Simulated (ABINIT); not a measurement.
## WO3 (Pm-3m): G0W0 with ABINIT, start to end

Wanted: ground state, empty states, screening and self-energy for WO3 (Pm-3m).

Program: ABINIT 10.8.3. Level of theory: PBEsol and many-body steps on it, plane waves. Results are calculated unless marked as measured.

## (1) The structure

The structure is cubic, space group Pm-3m (No. 221). Conventional cell: a = 3.806 Å, b = 3.806 Å, c = 3.806 Å, α = 90.00°, β = 90.00°, γ = 90.00°. Nearest to W lie 6 O at 1.90 Å. Nearest to O lie 2 W at 1.90 Å. Farther neighbours and most contacts between anions are not listed.

Structure file:

```cif
data_structure
_symmetry_space_group_name_H-M 'P 1'
_symmetry_Int_Tables_number 1
_cell_length_a 3.8062
_cell_length_b 3.8062
_cell_length_c 3.8062
_cell_angle_alpha 90.000
_cell_angle_beta 90.000
_cell_angle_gamma 90.000
_cell_volume 55.14
loop_
_atom_site_label
_atom_site_type_symbol
_atom_site_fract_x
_atom_site_fract_y
_atom_site_fract_z
_atom_site_occupancy
W1 W 0.00000 0.00000 0.00000 1
O2 O 0.00000 0.00000 0.50000 1
O3 O 0.00000 0.50000 0.00000 1
O4 O 0.50000 0.00000 0.00000 1
```

The cell and positions are those that the Materials Project relaxed with its own functionals (PBE, PBE+U or r2SCAN), kept fixed. Spin-orbit coupling is left out unless a step names it.

## (2) Ground state

This step: ABINIT 10.8.3; DFT, PBEsol, plane waves, norm-conserving pseudopotentials.

The ground-state density comes first.

run.abi reads:

```
acell 3*1.0 Angstrom
rprim 
  3.806204750000 0.000000000000 0.000000000000
  0.000000000000 3.806204750000 0.000000000000
  0.000000000000 0.000000000000 3.806204750000
ntypat 2
znucl 74 8
natom 4
typat 1 2 2 2
xred 
  0.000000000000 0.000000000000 0.000000000000
  0.000000000000 0.000000000000 0.500000000000
  0.000000000000 0.500000000000 0.000000000000
  0.500000000000 0.000000000000 0.000000000000
pp_dirpath "pseudos"
pseudos "W.upf, O.upf"
ecut 36
ngkpt 6 6 6
nshiftk 1
shiftk 0 0 0
kptopt 1
chksymbreak 0
nband 22
occopt 1
tolvrs 1e-10
nstep 60
prtwf 0
optforces 0
optstress 0
indata_prefix "in"
outdata_prefix "out"
tmpdata_prefix "tmp"
```

Launch:

```sh
$ OMP_NUM_THREADS=1 mpirun -n 4 abinit run.abi > log
```

Numbers of over 12 decimals in the logs are rounded to 6 here.

Output:

```text
.Version 10.8.3 of ABINIT. v10.8.2 released Aug 2026.

 Symmetries : space group Pm -3 m (#221); Bravais cP (primitive cubic)
================================================================================
 Values of the parameters that define the memory need of the present run
     intxc =       0    ionmov =       0      iscf =       7    lmnmax =       8
     lnmax =       8     mgfft =      40  mpssoang =       4    mqgrid =    3001
     natom =       4  nloc_mem =       1    nspden =       1   nspinor =       1
    nsppol =       1      nsym =      48    n1xccc =    2501    ntypat =       2
    occopt =       1   xclevel =       2
-    mband =          22        mffmem =           1         mkmem =           5
       mpw =        3872          nfft =       64000          nkpt =          20
================================================================================
  Rough estimation (10% accuracy) of disk space for files :
================================================================================

--------------------------------------------------------------------------------
------------- Echo of variables that govern the present computation ------------
--------------------------------------------------------------------------------
 -outvars: echo values of preprocessed input variables --------
            acell      1.8897261259E+00  1.8897261259E+00  1.8897261259E+00 Bohr

      chksymbreak           0
             ecut      3.60000000E+01 Hartree
-          fftalg         312

              ixc     -116133
              kpt      0.00000000E+00  0.00000000E+00  0.00000000E+00
                       1.66666667E-01  0.00000000E+00  0.00000000E+00
                       3.33333333E-01  0.00000000E+00  0.00000000E+00
                       5.00000000E-01  0.00000000E+00  0.00000000E+00
                       1.66666667E-01  1.66666667E-01  0.00000000E+00
                       3.33333333E-01  1.66666667E-01  0.00000000E+00
                       5.00000000E-01  1.66666667E-01  0.00000000E+00
                       3.33333333E-01  3.33333333E-01  0.00000000E+00
                       5.00000000E-01  3.33333333E-01  0.00000000E+00
   [... 9 further rows ...]
                       5.00000000E-01  5.00000000E-01  3.33333333E-01
                       5.00000000E-01  5.00000000E-01  5.00000000E-01
         kptrlatt        6    0    0      0    6    0      0    0    6
          kptrlen      4.31561073E+01
P           mkmem           5
            natom           4
            nband          22
            ngfft          40      40      40
             nkpt          20
            nstep          60
             nsym          48
           ntypat           2
              occ      2.000000  2.000000  2.000000  2.000000  2.000000  2.000000
                       2.000000  2.000000  2.000000  2.000000  2.000000  2.000000
                       2.000000  2.000000  2.000000  2.000000  0.000000  0.000000
                       0.000000  0.000000  0.000000  0.000000
        optforces           0
        optstress           0
            prtwf           0
            rprim      3.8062047500E+00  0.0000000000E+00  0.0000000000E+00
[...]
spgroup         221

           tolvrs      1.00000000E-10

             xred      0.0000000000E+00  0.0000000000E+00  0.0000000000E+00
[...]
znucl       74.00000    8.00000

================================================================================

 chkinp: Checking input parameters for consistency.

================================================================================
== DATASET  1 ==================================================================
-   mpi_nproc: 4, omp_nthreads: 1 (-1 if OMP is not activated)

--- !DatasetInfo
iteration_state: {dtset: 1, }
dimensions: {natom: 4, nkpt: 20, mband: 22, nsppol: 1, nspinor: 1, nspden: 1, mpw: 3872, }
cutoff_energies: {ecut:  36.0, pawecutdg:  -1.0, }
electrons: {nelect:   3.20000000E+01, charge:   0.00000000E+00, occopt:   1.00000000E+00, tsmear:   1.00000000E-02, }

 Real(R)+Recip(G) space primitive vectors, cartesian coordinates (Bohr,Bohr^-1):
 R(1)=  7.1926846  0.0000000  0.0000000  G(1)=  0.1390301  0.0000000  0.0000000
 R(2)=  0.0000000  7.1926846  0.0000000  G(2)=  0.0000000  0.1390301  0.0000000
 R(3)=  0.0000000  0.0000000  7.1926846  G(3)=  0.0000000  0.0000000  0.1390301
 Unit cell volume ucvol=  3.7211146E+02 bohr^3
 Angles (23,13,12)=  9.00000000E+01  9.00000000E+01  9.00000000E+01 degrees

 getcut: wavevector=  0.0000  0.0000  0.0000  ngfft=  40  40  40
         ecut(hartree)=     36.000   => boxcut(ratio)=   2.05898

--- Pseudopotential description ------------------------------------------------
- W Generated using ONCVPSP code by D. R. Hamann
- 74.00000  14.00000  180301                  znucl, zion, pspdat
12 -116133 3 -1 1396                          pspcod,pspxc,lmax,lloc,mmax
     nproj     2     2     2     2
  pspatm : epsatm=   11.51367016
         --- l  ekb(1:nproj) -->
[...]
pspatm: atomic psp has been read  and splines computed

- O Generated using ONCVPSP code by D. R. Hamann
-  8.00000   6.00000  180301                  znucl, zion, pspdat
12 -116133 2 -1 936                           pspcod,pspxc,lmax,lloc,mmax
     nproj     2     2     1     0
  pspatm : epsatm=    6.22910120
         --- l  ekb(1:nproj) -->
[...]
2   -1.335834
 pspatm: atomic psp has been read  and splines computed

   9.66431160E+02                                ecore*ucvol(ha*bohr**3)
--------------------------------------------------------------------------------

_setup2: Arith. and geom. avg. npw (full set) are    3838.671    3838.653

================================================================================

--- !BeginCycle
iteration_state: {dtset: 1, }
solver: {iscf: 7, nstep: 60, nline: 4, wfoptalg: 0, }
tolerances: {tolvrs: 1.00E-10, }

     iter   Etot(hartree)      deltaE(h)  residm     vres2
 ETOT  1  -124.79254330571    -1.248E+02 4.726E-01 1.378E+03
 ETOT  2  -123.20835842397     1.584E+00 1.673E-01 5.818E+03
 ETOT  3  -125.34158368438    -2.133E+00 2.273E-02 8.400E+01
 ETOT  4  -125.35168896904    -1.011E-02 2.960E-02 4.447E+01
 ETOT  5  -125.35637834317    -4.689E-03 1.934E-02 2.054E+01
 ETOT  6  -125.36128105826    -4.903E-03 1.211E-02 7.139E-02
 ETOT  7  -125.36128904538    -7.987E-06 1.576E-02 4.386E-02
 ETOT  8  -125.36129808684    -9.041E-06 4.842E-03 4.907E-04
 ETOT  9  -125.36129820238    -1.155E-07 6.208E-03 4.402E-05
 ETOT 10  -125.36129821524    -1.286E-08 2.091E-03 1.347E-06
 ETOT 11  -125.36129821545    -2.158E-10 1.463E-03 3.814E-08
 ETOT 12  -125.36129821547    -1.572E-11 5.164E-04 7.251E-11

 At SCF step   12       vres2   =  7.25E-11 < tolvrs=  1.00E-10 =>converged.

--- !ResultsGS
iteration_state: {dtset: 1, }
comment   : Summary of ground state results
lattice_vectors:
- [  7.1926846,   0.0000000,   0.0000000, ]
- [  0.0000000,   7.1926846,   0.0000000, ]
- [  0.0000000,   0.0000000,   7.1926846, ]
lattice_lengths: [   7.19268,    7.19268,    7.19268, ]
lattice_angles: [ 90.000,  90.000,  90.000, ] # degrees, (23, 13, 12)
lattice_volume:   3.7211146E+02
convergence: {deltae: -1.572E-11, res2:  7.251E-11, residm:  5.164E-04, diffor:  0.000E+00, }
etotal    :  -1.25361298E+02
entropy   :   0.00000000E+00
fermie    :   1.36784901E-01
cartesian_stress_tensor: null
pressure_GPa: null
xred      :
- [  0.0000E+00,   0.0000E+00,   0.0000E+00,  W]
- [  0.0000E+00,   0.0000E+00,   5.0000E-01,  O]
- [  0.0000E+00,   5.0000E-01,   0.0000E+00,  O]
- [  5.0000E-01,   0.0000E+00,   0.0000E+00,  O]
cartesian_forces: null
force_length_stats: {min: null, max: null, mean: null, }

 Integrated electronic density in atomic spheres:
 ------------------------------------------------
 Atom  Sphere_radius  Integrated_density
[...]
4        2.00000          6.33543736
================================================================================

 ----iterations are completed or convergence reached----

 Mean square residual over all n,k,spin=   19.601E-07; max=  51.641E-05
 reduced coordinates (array xred) for    4 atoms
       0.000000000000      0.000000000000      0.000000000000
       0.000000000000      0.000000000000      0.500000000000
       0.000000000000      0.500000000000      0.000000000000
       0.500000000000      0.000000000000      0.000000000000
 rms dE/dt=  0.0000E+00; max dE/dt=  0.0000E+00; dE/dt below (all hartree)
    1       0.000000000000      0.000000000000      0.000000000000
    2       0.000000000000      0.000000000000      0.000000000000
    3       0.000000000000      0.000000000000      0.000000000000
    4       0.000000000000      0.000000000000      0.000000000000

 cartesian coordinates (angstrom) at end:
    1      0.000000     0.000000     0.000000
    2      0.000000     0.000000     1.903102
    3      0.000000     1.903102     0.000000
    4      1.903102     0.000000     0.000000
 length scales=  1.889726125908  1.889726125908  1.889726125908 bohr
              =  1.000000000000  1.000000000000  1.000000000000 angstroms
 prteigrs : about to open file out_EIG
 Fermi (or HOMO) energy (hartree) =   0.13678   Average Vxc (hartree)=  -0.36982
 Eigenvalues (hartree) for nkpt=  20  k points:
 kpt#   1, nband= 22, wtk=  0.00463, kpt=  0.0000  0.0000  0.0000 (reduced coord)
  -2.61159   -1.29571   -1.29571   -1.29571   -0.53639   -0.50646   -0.50646    0.02207
   0.02207    0.02207    0.09356    0.09356    0.09356    0.09813    0.09813    0.09813
   0.15830    0.15830    0.15830    0.34335    0.34335    0.38590
 prteigrs : prtvol=0 or 1, do not print more k-points.

--- !EnergyTerms
iteration_state     : {dtset: 1, }
comment             : Components of total free energy in Hartree
kinetic             :  5.30641971120355E+01
hartree             :  3.67252130718132E+01
xc                  : -2.86992381868001E+01
Ewald energy        : -7.20671786801672E+01
psp_core            :  2.59715507216649E+00
local_psp           : -1.21900195396592E+02
non_local_psp       :  4.91874879207376E+00
total_energy        : -1.25361298215471E+02
total_energy_eV     : -3.41125470603878E+03
band_energy         : -1.56216068555528E+01

== END DATASET(S) ==============================================================
================================================================================

 -outvars: echo values of variables after computation  --------
           etotal     -1.2536129822E+02
            nband          22
             nkpt          20
          spgroup         221
 [... the other variables as echoed above ...]

 Calculation completed.
```

Wall time 21 s (4 MPI ranks of Arm Neoverse V1, shared host); peak memory 0.3 GiB; 85 s of CPU time.

This step gave:

```
total energy               : -3411.2547 eV
gap                        : 0.5856 eV
k of the valence top       : 0.5, 0.5, 0.5
k of the conduction bottom : 0, 0, 0
least direct gap           : 1.637 eV
```

The gap is indirect, with the least direct gap 1.05 eV higher.

(Part 1 of 3 ends here.)

[Paths, hosts, dates, memory and timing lines, banners, echoed tables and standing remarks are left out of the program output.]

[Logs are printed without paths, hosts, clocks, repeated set-up lines and the standing remarks that a program may print on its own settings, such as how far it seeks lower states.]

[Runs of the session that timed out or met a known fault of the program may be left out.]

[Hosts, paths, dates, database ids (printed as entryN), source tags and the programs' standing remarks are cut or masked in the printed files.]

[G0W0 gaps are taken among the corrected bands and points alone; a level outside them can change the order at an edge.]

[Where the unnamed code stands beside ABINIT at settings called matched, ABINIT's density can come from a denser mesh and the files from another edition; pairs whose starting gaps differed by over 0.03 eV were left out, so agreement reads better than it is.]
